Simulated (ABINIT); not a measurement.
# Completion of the band sum in GW: MgO (Fm-3m)

Wanted: gap and time of MgO (Fm-3m) with truncated and completed band sums.

Method: PBE and many-body steps on it, plane waves, in ABINIT 10.8.3.

### 1. The structure

The structure is cubic, space group Fm-3m (No. 225). The conventional cell has a = 4.194 Å, b = 4.194 Å, c = 4.194 Å, α = 90.00°, β = 90.00°, γ = 90.00°. Nearest to Mg lie 6 O at 2.10 Å. O has 6 Mg at 2.10 Å nearest. Farther neighbours and most contacts between anions are not listed.

The cell and positions are those that the Materials Project relaxed with its own functionals (PBE, PBE+U or r2SCAN), kept fixed.

### 2. Empty states on the mesh, 6×6×6 mesh, 92 bands

This step: ABINIT 10.8.3; DFT, PBE, plane waves, norm-conserving pseudopotentials.

The sums over transitions need many empty states on a uniform mesh; this step solves for them.

run.abi reads:

```
acell 3*1.0 Angstrom
rprim 
  -0.000000000000 2.097001392700 2.097001392700
  2.097001392700 -0.000000000000 2.097001392700
  2.097001392700 2.097001392700 -0.000000000000
ntypat 2
znucl 12 8
natom 2
typat 1 2
xred 
  0.000000000000 0.000000000000 0.000000000000
  0.500000000000 0.500000000000 0.500000000000
pp_dirpath "pseudos"
pseudos "Mg.upf, O.upf"
ecut 38
ngkpt 6 6 6
nshiftk 1
shiftk 0 0 0
kptopt 1
chksymbreak 0
irdden 1
istwfk *1
nband 92
prtvol 0
optdriver 6
gwr_task "HDIAGO"
paral_kgb 0
occopt 1
indata_prefix "in"
outdata_prefix "out"
tmpdata_prefix "tmp"
```

The run is started by

```
$ OMP_NUM_THREADS=1 mpirun -n 4 abinit run.abi > log
```

Output:

```text
.Version 10.8.3 of ABINIT. v10.8.2 released Aug 2026.

 Symmetries : space group Fm -3 m (#225); Bravais cF (face-center cubic)
[... echo of the input left out ...]
== DATASET  1 ==================================================================
-   mpi_nproc: 4, omp_nthreads: 1 (-1 if OMP is not activated)

--- !DatasetInfo
iteration_state: {dtset: 1, }
dimensions: {natom: 2, nkpt: 16, mband: 92, nsppol: 1, nspinor: 1, nspden: 1, mpw: 1411, }
cutoff_energies: {ecut:  38.0, pawecutdg:  -1.0, }
[...]
Direct band gap semiconductor
 Fundamental gap:     4.895 (eV)
   VBM:     4.841 (eV) at k: [ 0.0000E+00,  0.0000E+00,  0.0000E+00]
   CBM:     9.736 (eV) at k: [ 0.0000E+00,  0.0000E+00,  0.0000E+00]
 Direct gap:         4.895 (eV) at k: [ 0.0000E+00,  0.0000E+00,  0.0000E+00]

== END DATASET(S) ==============================================================
================================================================================

 -outvars: echo values of variables after computation  --------
           etotal      0.0000000000E+00
            nband          92
             nkpt          16
          spgroup         225
 [... the other variables as echoed above ...]

 Calculation completed.
```

Elapsed: 11 s, on 4 MPI ranks of Arm Neoverse V1, shared host; peak memory 0.69 GiB.

This step gave:

| Item | Value |
| --- | --- |
| gap | 4.895 eV |
| k of the valence top | 0, 0, 0 |
| k of the conduction bottom | 0, 0, 0 |
| least direct gap | 4.895 eV |
| k points computed | 16 |
| lowest point of the top converged band, above the valence top | 135.4118 eV |

On this mesh the gap is 4.895 eV.

The density comes from a self-consistent run that is not shown.

### 3. Screening, 6×6×6 mesh, 84 bands, screening to 228.6 eV

The RPA dielectric matrix is built and inverted for each q.

This step: RPA screening on PBE, plane waves, norm-conserving pseudopotentials.

run.abi, as its differences from that of step 2:

```diff
@@ -20,10 +20,11 @@
 chksymbreak 0
-irdden 1
 istwfk *1
-nband 92
-prtvol 0
-optdriver 6
-gwr_task "HDIAGO"
-paral_kgb 0
 occopt 1
+irdwfk 1
+optdriver 3
+nband 84
+ecuteps 8.4
+inclvkb 2
+awtr 1
+symchi 1
 indata_prefix "in"
```

Output:

```text
.Version 10.8.3 of ABINIT. v10.8.2 released Aug 2026.

 Symmetries : space group Fm -3 m (#225); Bravais cF (face-center cubic)
[... echo of the input left out ...]
== DATASET  1 ==================================================================
-   mpi_nproc: 4, omp_nthreads: 1 (-1 if OMP is not activated)

--- !DatasetInfo
iteration_state: {dtset: 1, }
dimensions: {natom: 2, nkpt: 16, mband: 84, nsppol: 1, nspinor: 1, nspden: 1, mpw: 1411, }
cutoff_energies: {ecut:  38.0, pawecutdg:  -1.0, }
electrons: {nelect:   1.60000000E+01, charge:   0.00000000E+00, occopt:   1.00000000E+00, tsmear:   1.00000000E-02, }

 SCREENING: Calculation of the susceptibility and dielectric matrices

 Based on a program developped by R.W. Godby, V. Olevano, G. Onida, and L. Reining.
 Incorporated in ABINIT by V. Olevano, G.-M. Rignanese, and M. Torrent.
.Using double precision arithmetic ; gwpc =  8

[... cell and pseudopotentials left out ...]
--------------------------------------------------------------------------------

 ==== K-mesh for the wavefunctions ====
 Number of points in the irreducible wedge :    16
[... list of points left out ...]
 Together with 48 symmetry operations and time-reversal symmetry
 yields   216 points in the full Brillouin Zone.

 ==== Q-mesh for the screening function ====
 Number of points in the irreducible wedge :    16
[... list of points left out ...]
 Together with 48 symmetry operations and time-reversal symmetry
 yields   216 points in the full Brillouin Zone.

 setmesh: FFT mesh size selected  =    24x   24x   24
          total number of points  =        13824

 vcoul_init : cutoff-mode = AUXILIARY_FUNCTION
 q-points for optical limit:   1
     1)      0.000010    0.000020    0.000030

- screening: taking advantage of time-reversal symmetry
- Maximum band index for partially occupied states nbvw = 8
- Remaining bands to be divided among processors   nbcw = 76
- Number of bands treated by each node ~19

 Number of electrons calculated from density =   16.0000; Expected =   16.0000
 average of density, n =  0.128557
 r_s =    1.2291
 omega_plasma =   34.5863 [eV]

 calculating chi0 at frequencies [eV] :
  1    0.000000E+00    0.000000E+00
  2    0.000000E+00    3.458631E+01

--------------------------------------------------------------------------------
  q-point number  1        q = ( 0.000000, 0.000000, 0.000000) [r.l.u.]
--------------------------------------------------------------------------------
[... chi0 elements left out ...]
 For q-point:  0.000010 0.000020 0.000030
  dielectric constant =   3.0169
  dielectric constant without local fields =   3.2347

  Average fulfillment of the sum rule on Im[epsilon] for q-point    1 :     68.35  [%]
[... wings left out ...]
  q-point number  2        q = ( 0.166667, 0.000000, 0.000000) [r.l.u.]
--------------------------------------------------------------------------------
[... chi0 elements left out ...]
  Average fulfillment of the sum rule on Im[epsilon] for q-point    2 :     83.67  [%]

 [... 14 further q-points ...]
```

The job ended after 58 s (4 MPI ranks; peak memory 0.73 GiB; 3.9 min of CPU time).

This step gave:

- ε∞ with local fields, on this mesh, along the program's q direction: 3.017
- the same without local fields: 3.235
- plasma frequency: 34.59 eV
- plane waves in the screening matrix: 137

Local fields lower ε∞ by 7 %.

### 4. 84 bands

The self-energy is evaluated for the states that the input lists, and the levels follow from it, in one-shot runs by the linearised quasiparticle equation.

This step: G0W0 on PBE, plane waves, norm-conserving pseudopotentials.

run.abi, as its differences from that of step 3:

```diff
@@ -23,8 +23,15 @@
 irdwfk 1
-optdriver 3
+optdriver 4
 nband 84
+gwcalctyp 0
+ecutsigx 38
+symsigma 1
+nkptgw 1
+kptgw 
+  0.0000000000 0.0000000000 0.0000000000
+bdgw 
+  6 12
 ecuteps 8.4
-inclvkb 2
-awtr 1
-symchi 1
+irdscr 1
+ppmodel 1
 indata_prefix "in"
```

Output:

```text
.Version 10.8.3 of ABINIT. v10.8.2 released Aug 2026.

 Symmetries : space group Fm -3 m (#225); Bravais cF (face-center cubic)
[... echo of the input left out ...]
== DATASET  1 ==================================================================
-   mpi_nproc: 4, omp_nthreads: 1 (-1 if OMP is not activated)

--- !DatasetInfo
iteration_state: {dtset: 1, }
dimensions: {natom: 2, nkpt: 16, mband: 84, nsppol: 1, nspinor: 1, nspden: 1, mpw: 1411, }
cutoff_energies: {ecut:  38.0, pawecutdg:  -1.0, }
electrons: {nelect:   1.60000000E+01, charge:   0.00000000E+00, occopt:   1.00000000E+00, tsmear:   1.00000000E-02, }

 SIGMA: Calculation of the GW corrections

 Based on a program developped by R.W. Godby, V. Olevano, G. Onida, and L. Reining.
 Incorporated in ABINIT by V. Olevano, G.-M. Rignanese, and M. Torrent.
.Using double precision arithmetic ; gwpc =  8

[... cell and pseudopotentials left out ...]
--------------------------------------------------------------------------------

 ==== K-mesh for the wavefunctions ====
 Number of points in the irreducible wedge :    16
[... list of points left out ...]
 Together with 48 symmetry operations and time-reversal symmetry
 yields   216 points in the full Brillouin Zone.

 ==== Q-mesh for screening function ====
 Number of points in the irreducible wedge :    16
[... list of points left out ...]
 Together with 48 symmetry operations and time-reversal symmetry
 yields   216 points in the full Brillouin Zone.

 vcoul_init : cutoff-mode = AUXILIARY_FUNCTION
 q-points for optical limit:   1
     1)      0.000010    0.000020    0.000030
 setmesh: FFT mesh size selected  =    32x   32x   32
          total number of points  =        32768

 Number of electrons calculated from density =   16.0000; Expected =   16.0000
 average of density, n =  0.128557
 r_s =    1.2291
 omega_plasma =   34.5863 [eV]

 === KS Band Gaps ===
  >>>> For spin  1
   Minimum direct gap =   4.8948 [eV], located at k-point      :   0.0000  0.0000  0.0000
   Fundamental gap    =   4.8948 [eV], Top of valence bands at :   0.0000  0.0000  0.0000
                                       Bottom of conduction at :   0.0000  0.0000  0.0000
 SIGMA fundamental parameters:
 PLASMON POLE MODEL  1
 number of plane-waves for SigmaX                 1411
 number of plane-waves for SigmaC and W            137
 number of plane-waves for wavefunctions          1411
 number of bands                                    84
 number of independent spin polarizations            1
 number of spinorial components                      1
 number of k-points in IBZ                          16
 number of q-points in IBZ                          16
 number of symmetry operations                      48
 number of k-points in BZ                          216
 number of q-points in BZ                          216
 number of frequencies for dSigma/dE                 9
 frequency step for dSigma/dE [eV]                0.25
 number of omega for Sigma on real axis              0
 max omega for Sigma on real axis  [eV]           0.00
 zcut for avoiding poles [eV]                     0.10

 EPSILON^-1 parameters (SCR file):
 dimension of the eps^-1 matrix on file            137
 dimension of the eps^-1 matrix used               137
 number of plane-waves for wavefunctions          1411
 number of bands                                    84
 number of q-points in IBZ                          16
 number of frequencies                               2
 number of real frequencies                          1
 number of imag frequencies                          1

 matrix elements of self-energy operator (all in [eV])

 Perturbative Calculation

--- !SelfEnergy_ee
iteration_state: {dtset: 1, }
kpoint     : [   0.000,    0.000,    0.000, ]
spin       : 1
KS_gap     :    4.895
QP_gap     :    7.184
Delta_QP_KS:    2.289
data: !SigmaeeData |
     Band     E0 <VxcDFT>   SigX SigC(E0)      Z dSigC/dE  Sig(E)    E-E0       E
        6   4.841 -20.153 -25.631   3.832   0.808  -0.237 -21.484  -1.331   3.510
        7   4.841 -20.153 -25.631   3.832   0.808  -0.237 -21.484  -1.331   3.510
        8   4.841 -20.153 -25.631   3.832   0.808  -0.237 -21.484  -1.331   3.510
        9   9.736 -13.562  -8.944  -3.497   0.856  -0.169 -12.603   0.959  10.694
       10  20.877  -9.643  -3.728  -4.598   0.864  -0.157  -8.505   1.138  22.015
       11  20.877  -9.643  -3.728  -4.598   0.864  -0.157  -8.505   1.138  22.015
       12  20.877  -9.643  -3.728  -4.598   0.864  -0.157  -8.505   1.138  22.015

== END DATASET(S) ==============================================================
================================================================================

 -outvars: echo values of variables after computation  --------
           etotal      0.0000000000E+00
            nband          84
             nkpt          16
          spgroup         225
 [... the other variables as echoed above ...]

 Calculation completed.
```

Elapsed: 4.6 s, on 4 MPI ranks; peak memory 0.53 GiB.

Numbers from this step:

```yaml
g0w0_gap_on_the_points_computed: 7.184 eV
starting_gap_on_the_mesh: 4.895 eV
k_of_the_valence_top: 0, 0, 0
k_of_the_conduction_bottom: 0, 0, 0
z_at_the_valence_top: 0.808
z_at_the_conduction_bottom: 0.856
least_direct_g0w0_gap_on_the_computed_points: 7.184 eV
```

The gap on the mesh goes from 4.89 eV to 7.18 eV, a correction of +2.29 eV.

### 5. Screening, 6×6×6 mesh, 16 bands, screening to 228.6 eV

This step: RPA screening on PBE, plane waves, norm-conserving pseudopotentials.

run.abi, as its differences from that of step 4:

```diff
@@ -23,15 +23,8 @@
 irdwfk 1
-optdriver 4
-nband 84
-gwcalctyp 0
-ecutsigx 38
-symsigma 1
-nkptgw 1
-kptgw 
-  0.0000000000 0.0000000000 0.0000000000
-bdgw 
-  6 12
+optdriver 3
+nband 16
 ecuteps 8.4
-irdscr 1
-ppmodel 1
+inclvkb 2
+awtr 1
+symchi 1
 indata_prefix "in"
```

Output:

```text
.Version 10.8.3 of ABINIT. v10.8.2 released Aug 2026.

 Symmetries : space group Fm -3 m (#225); Bravais cF (face-center cubic)
[... echo of the input left out ...]
== DATASET  1 ==================================================================
-   mpi_nproc: 4, omp_nthreads: 1 (-1 if OMP is not activated)

--- !DatasetInfo
iteration_state: {dtset: 1, }
dimensions: {natom: 2, nkpt: 16, mband: 16, nsppol: 1, nspinor: 1, nspden: 1, mpw: 1411, }
cutoff_energies: {ecut:  38.0, pawecutdg:  -1.0, }
electrons: {nelect:   1.60000000E+01, charge:   0.00000000E+00, occopt:   1.00000000E+00, tsmear:   1.00000000E-02, }

 SCREENING: Calculation of the susceptibility and dielectric matrices

 Based on a program developped by R.W. Godby, V. Olevano, G. Onida, and L. Reining.
 Incorporated in ABINIT by V. Olevano, G.-M. Rignanese, and M. Torrent.
.Using double precision arithmetic ; gwpc =  8

[... cell and pseudopotentials left out ...]
--------------------------------------------------------------------------------

 ==== K-mesh for the wavefunctions ====
 Number of points in the irreducible wedge :    16
[... list of points left out ...]
 Together with 48 symmetry operations and time-reversal symmetry
 yields   216 points in the full Brillouin Zone.

 ==== Q-mesh for the screening function ====
 Number of points in the irreducible wedge :    16
[... list of points left out ...]
 Together with 48 symmetry operations and time-reversal symmetry
 yields   216 points in the full Brillouin Zone.

 setmesh: FFT mesh size selected  =    24x   24x   24
          total number of points  =        13824

 vcoul_init : cutoff-mode = AUXILIARY_FUNCTION
 q-points for optical limit:   1
     1)      0.000010    0.000020    0.000030

- screening: taking advantage of time-reversal symmetry
- Maximum band index for partially occupied states nbvw = 8
- Remaining bands to be divided among processors   nbcw = 8
- Number of bands treated by each node ~2

 Number of electrons calculated from density =   16.0000; Expected =   16.0000
 average of density, n =  0.128557
 r_s =    1.2291
 omega_plasma =   34.5863 [eV]

 calculating chi0 at frequencies [eV] :
  1    0.000000E+00    0.000000E+00
  2    0.000000E+00    3.458631E+01

--------------------------------------------------------------------------------
  q-point number  1        q = ( 0.000000, 0.000000, 0.000000) [r.l.u.]
--------------------------------------------------------------------------------
[... chi0 elements left out ...]
 For q-point:  0.000010 0.000020 0.000030
  dielectric constant =   2.9420
  dielectric constant without local fields =   3.1225

  Average fulfillment of the sum rule on Im[epsilon] for q-point    1 :     11.07  [%]
[... wings left out ...]
  q-point number  2        q = ( 0.166667, 0.000000, 0.000000) [r.l.u.]
--------------------------------------------------------------------------------
[... chi0 elements left out ...]
  Average fulfillment of the sum rule on Im[epsilon] for q-point    2 :     34.45  [%]

 [... 14 further q-points ...]
```

Wall time 8.1 s (4 MPI ranks); peak memory 0.46 GiB; 32 s of CPU time.

This step gave:

* ε∞ with local fields, on this mesh, along the program's q direction: 2.942
* the same without local fields: 3.123
* plasma frequency: 34.59 eV
* plane waves in the screening matrix: 137

### 6. 16 bands

This step: G0W0 on PBE, plane waves, norm-conserving pseudopotentials.

run.abi, as its differences from that of step 5:

```diff
@@ -23,8 +23,15 @@
 irdwfk 1
-optdriver 3
+optdriver 4
 nband 16
+gwcalctyp 0
+ecutsigx 38
+symsigma 1
+nkptgw 1
+kptgw 
+  0.0000000000 0.0000000000 0.0000000000
+bdgw 
+  6 12
 ecuteps 8.4
-inclvkb 2
-awtr 1
-symchi 1
+irdscr 1
+ppmodel 1
 indata_prefix "in"
```

Output:

```text
.Version 10.8.3 of ABINIT. v10.8.2 released Aug 2026.

 Symmetries : space group Fm -3 m (#225); Bravais cF (face-center cubic)
[... echo of the input left out ...]
== DATASET  1 ==================================================================
-   mpi_nproc: 4, omp_nthreads: 1 (-1 if OMP is not activated)

--- !DatasetInfo
iteration_state: {dtset: 1, }
dimensions: {natom: 2, nkpt: 16, mband: 16, nsppol: 1, nspinor: 1, nspden: 1, mpw: 1411, }
cutoff_energies: {ecut:  38.0, pawecutdg:  -1.0, }
electrons: {nelect:   1.60000000E+01, charge:   0.00000000E+00, occopt:   1.00000000E+00, tsmear:   1.00000000E-02, }

 SIGMA: Calculation of the GW corrections

 Based on a program developped by R.W. Godby, V. Olevano, G. Onida, and L. Reining.
 Incorporated in ABINIT by V. Olevano, G.-M. Rignanese, and M. Torrent.
.Using double precision arithmetic ; gwpc =  8

[... cell and pseudopotentials left out ...]
--------------------------------------------------------------------------------

 ==== K-mesh for the wavefunctions ====
 Number of points in the irreducible wedge :    16
[... list of points left out ...]
 Together with 48 symmetry operations and time-reversal symmetry
 yields   216 points in the full Brillouin Zone.

 ==== Q-mesh for screening function ====
 Number of points in the irreducible wedge :    16
[... list of points left out ...]
 Together with 48 symmetry operations and time-reversal symmetry
 yields   216 points in the full Brillouin Zone.

 vcoul_init : cutoff-mode = AUXILIARY_FUNCTION
 q-points for optical limit:   1
     1)      0.000010    0.000020    0.000030
 setmesh: FFT mesh size selected  =    32x   32x   32
          total number of points  =        32768

 Number of electrons calculated from density =   16.0000; Expected =   16.0000
[...]
number of q-points in BZ                          216
 number of frequencies for dSigma/dE                 9
 frequency step for dSigma/dE [eV]                0.25
 number of omega for Sigma on real axis              0
 max omega for Sigma on real axis  [eV]           0.00
 zcut for avoiding poles [eV]                     0.10

 EPSILON^-1 parameters (SCR file):
 dimension of the eps^-1 matrix on file            137
 dimension of the eps^-1 matrix used               137
 number of plane-waves for wavefunctions          1411
 number of bands                                    16
 number of q-points in IBZ                          16
 number of frequencies                               2
 number of real frequencies                          1
 number of imag frequencies                          1

 matrix elements of self-energy operator (all in [eV])

 Perturbative Calculation

--- !SelfEnergy_ee
iteration_state: {dtset: 1, }
kpoint     : [   0.000,    0.000,    0.000, ]
spin       : 1
KS_gap     :    4.895
QP_gap     :    7.222
Delta_QP_KS:    2.328
data: !SigmaeeData |
     Band     E0 <VxcDFT>   SigX SigC(E0)      Z dSigC/dE  Sig(E)    E-E0       E
        6   4.841 -20.153 -25.631   4.777   0.805  -0.243 -20.718  -0.564   4.277
        7   4.841 -20.153 -25.631   4.777   0.805  -0.243 -20.718  -0.564   4.277
        8   4.841 -20.153 -25.631   4.777   0.805  -0.243 -20.718  -0.564   4.277
        9   9.736 -13.562  -8.944  -2.555   0.855  -0.169 -11.798   1.763  11.499
       10  20.877  -9.643  -3.728  -3.212   0.870  -0.149  -7.292   2.351  23.228
       11  20.877  -9.643  -3.728  -3.212   0.870  -0.149  -7.292   2.351  23.228
       12  20.877  -9.643  -3.728  -3.212   0.870  -0.149  -7.292   2.351  23.228

== END DATASET(S) ==============================================================
================================================================================

 -outvars: echo values of variables after computation  --------
           etotal      0.0000000000E+00
            nband          16
             nkpt          16
          spgroup         225
 [... the other variables as echoed above ...]

 Calculation completed.
```

Run time: 2.6 s. Hardware: 4 MPI ranks; peak memory 0.14 GiB; 9.9 s of CPU time.

This step gave:

```
G0W0 gap on the points computed              : 7.222 eV
starting gap on the mesh                     : 4.895 eV
k of the valence top                         : 0, 0, 0
k of the conduction bottom                   : 0, 0, 0
Z at the valence top                         : 0.805
Z at the conduction bottom                   : 0.855
least direct G0W0 gap on the computed points : 7.222 eV
```

Against G0W0 in ABINIT (6×6×6 mesh, 84 bands, screening to 228.6 eV, Godby-Needs plasmon pole), the gap moves by +0.038 eV.

(Part 1 of 2 ends here.)

[Paths, hosts, dates, memory and timing lines, banners, echoed tables and standing remarks are left out of the program output.]

[Logs are printed without paths, hosts, clocks, repeated set-up lines and the standing remarks that a program may print on its own settings, such as how far it seeks lower states.]

[Runs of the session that timed out or met a known fault of the program may be left out.]

[Hosts, paths, dates, database ids (printed as entryN), source tags and the programs' standing remarks are cut or masked in the printed files.]

[G0W0 gaps are taken among the corrected bands and points alone; a level outside them can change the order at an edge.]

[Where the unnamed code stands beside ABINIT at settings called matched, ABINIT's density can come from a denser mesh and the files from another edition; pairs whose starting gaps differed by over 0.03 eV were left out, so agreement reads better than it is.]
